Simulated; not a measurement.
# InAs (F-43m): stress along the axis against strain, fitted and tested on a withheld row

The database entry behind the starting cell differs from later determinations by our own check (about 0.4 % short), so it need not match the best structure at ambient conditions.

System: InAs (F-43m), 1 As and 1 In in the cell. From the study “InAs (F-43m): modes against uniaxial strain along [110]”.

Method: DFT r2SCAN, scalar-relativistic, plane waves, PAW; PAW set soft_1. Settings shared by all rows: cutoff 500 eV, Gaussian occupations, smearing width 0.01 eV. The PAW files were made for PBE; the program adapts parts of them to the functional of the run, but their partial waves stay those of PBE, an approximation that was not tested in this session. Only the zone centre was solved, so an instability at another wavevector cannot show here. The k mesh is shifted off Γ, so the gap on the mesh misses a band edge that lies there. The shift also lowers the symmetry that the program can use, which splits degenerate modes slightly; labels are left out.

Stress is positive in compression; energies are extrapolated to zero smearing, and E0 is that at rest; the edges not held and the atoms are relaxed in each cell; all runs use 12×12×12 k points and Gaussian smearing of 0.01 eV.

Results; the value marked ? is withheld:

```
strain (%)  stress along the axis (GPa)
        -4                        3.376
        -3                            ?
        -2                        1.623
        -1                        0.795
         0                        0.001
         1                       -0.764
         2                       -1.494
         3                       -2.192
         4                       -2.854
```

**Question.** Choose a law, fit it, and give the withheld stress along the axis (strain = -3 %).

**Law.** Hooke's law makes the stress proportional to the strain at first, and higher-order elasticity bends the line, so a cubic is fitted; stress is positive in compression. In symbols, σ = c0 + c1 x + c2 x² + c3 x³, x in %, with stress along the axis in GPa.

**Fit.** Least squares on 8 rows gives c0 = -4.8348e-4, c1 = -0.77964, c2 = 0.016321 and c3 = 5.3163e-5.

```
strain (%)  computed      fit  computed − fit
        -4     3.376   3.3758          0.0002
        -2     1.623   1.6237         -0.0007
        -1     0.795   0.7954         -0.0004
         0     0.001  -0.0005          0.0015
         1    -0.764  -0.7637         -0.0003
         2    -1.494  -1.4941          0.0001
         3    -2.192  -2.1911         -0.0009
         4    -2.854  -2.8545          0.0005
```

The slope at zero strain gives a Young’s modulus of −100 c1 = 78 GPa along [110].

**Prediction.** At strain = -3 % the law predicts 2.4839 GPa. The computed value is 2.483 GPa, 0.0009 below the prediction (under 0.1 % of it). The row lies between fitted rows, so this is an interpolation. The miss is 1.3 times the rms residual of the fit, 0.0007.

Measured cost of this study's runs, whether or not they are used above (r2SCAN, InAs, 2 atoms, cutoff 500 eV), all on 4 threads of AMD EPYC 9B45 (Zen 5), shared host:

| run | k-mesh | runs | wall time |
| --- | --- | --- | --- |
| cell relaxation | 10×10×10 | 1 | 5.8 s |
| cell relaxation | 12×12×12 | 9 | 7.5 to 46 s each |
| DFPT phonons | 12×12×12 | 9 | 43 s to 2.3 min each |

[Logs are printed without paths, hosts, clocks, repeated set-up lines and the standing remarks that a program may print on its own settings, such as how far it seeks lower states.]

[Hosts, paths, dates, database ids (printed as entryN), source tags and the programs' standing remarks are cut or masked in the printed files.]
